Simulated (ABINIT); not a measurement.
An input for ABINIT 10.8.3 (Be2C (Fm-3m)):

```
acell 3*1.0 Angstrom
rprim 
  -0.000000000000 2.165000000000 2.165000000000
  2.165000000000 0.000000000000 2.165000000000
  2.165000000000 2.165000000000 -0.000000000000
ntypat 2
znucl 4 6
natom 3
typat 1 1 2
xred 
  0.250000000000 0.250000000000 0.250000000000
  0.750000000000 0.750000000000 0.750000000000
  0.000000000000 0.000000000000 0.000000000000
pp_dirpath "pseudos"
pseudos "Be.upf, C.upf"
ecut 38
ngkpt 8 8 8
nshiftk 1
shiftk 0 0 0
kptopt 1
chksymbreak 0
istwfk *1
occopt 1
irdwfk 1
optdriver 3
nband 21
ecuteps 4.8
inclvkb 2
awtr 1
symchi 1
indata_prefix "in"
outdata_prefix "out"
tmpdata_prefix "tmp"
```

The database entry behind the starting cell differs from later determinations by our own check (0.1 to 0.3 % short, probably kX units), so it need not match the best structure at ambient conditions.

```sh
OMP_NUM_THREADS=1 mpirun -n 4 abinit run.abi > log
```

Q: Estimate wall time and host memory on 4 MPI ranks of Arm Neoverse V2, shared host.

It took 30 s; on shared hardware allow 15 s to 61 s. Peak host memory was 0.66 GiB.

[Paths, hosts, dates, memory and timing lines, banners, echoed tables and standing remarks are left out of the program output.]

[Logs are printed without paths, hosts, clocks, repeated set-up lines and the standing remarks that a program may print on its own settings, such as how far it seeks lower states.]

[Runs of the session that timed out or met a known fault of the program may be left out.]

[Hosts, paths, dates, database ids (printed as entryN), source tags and the programs' standing remarks are cut or masked in the printed files.]

[G0W0 gaps are taken among the corrected bands and points alone; a level outside them can change the order at an edge.]

[Where the unnamed code stands beside ABINIT at settings called matched, ABINIT's density can come from a denser mesh and the files from another edition; pairs whose starting gaps differed by over 0.03 eV were left out, so agreement reads better than it is.]
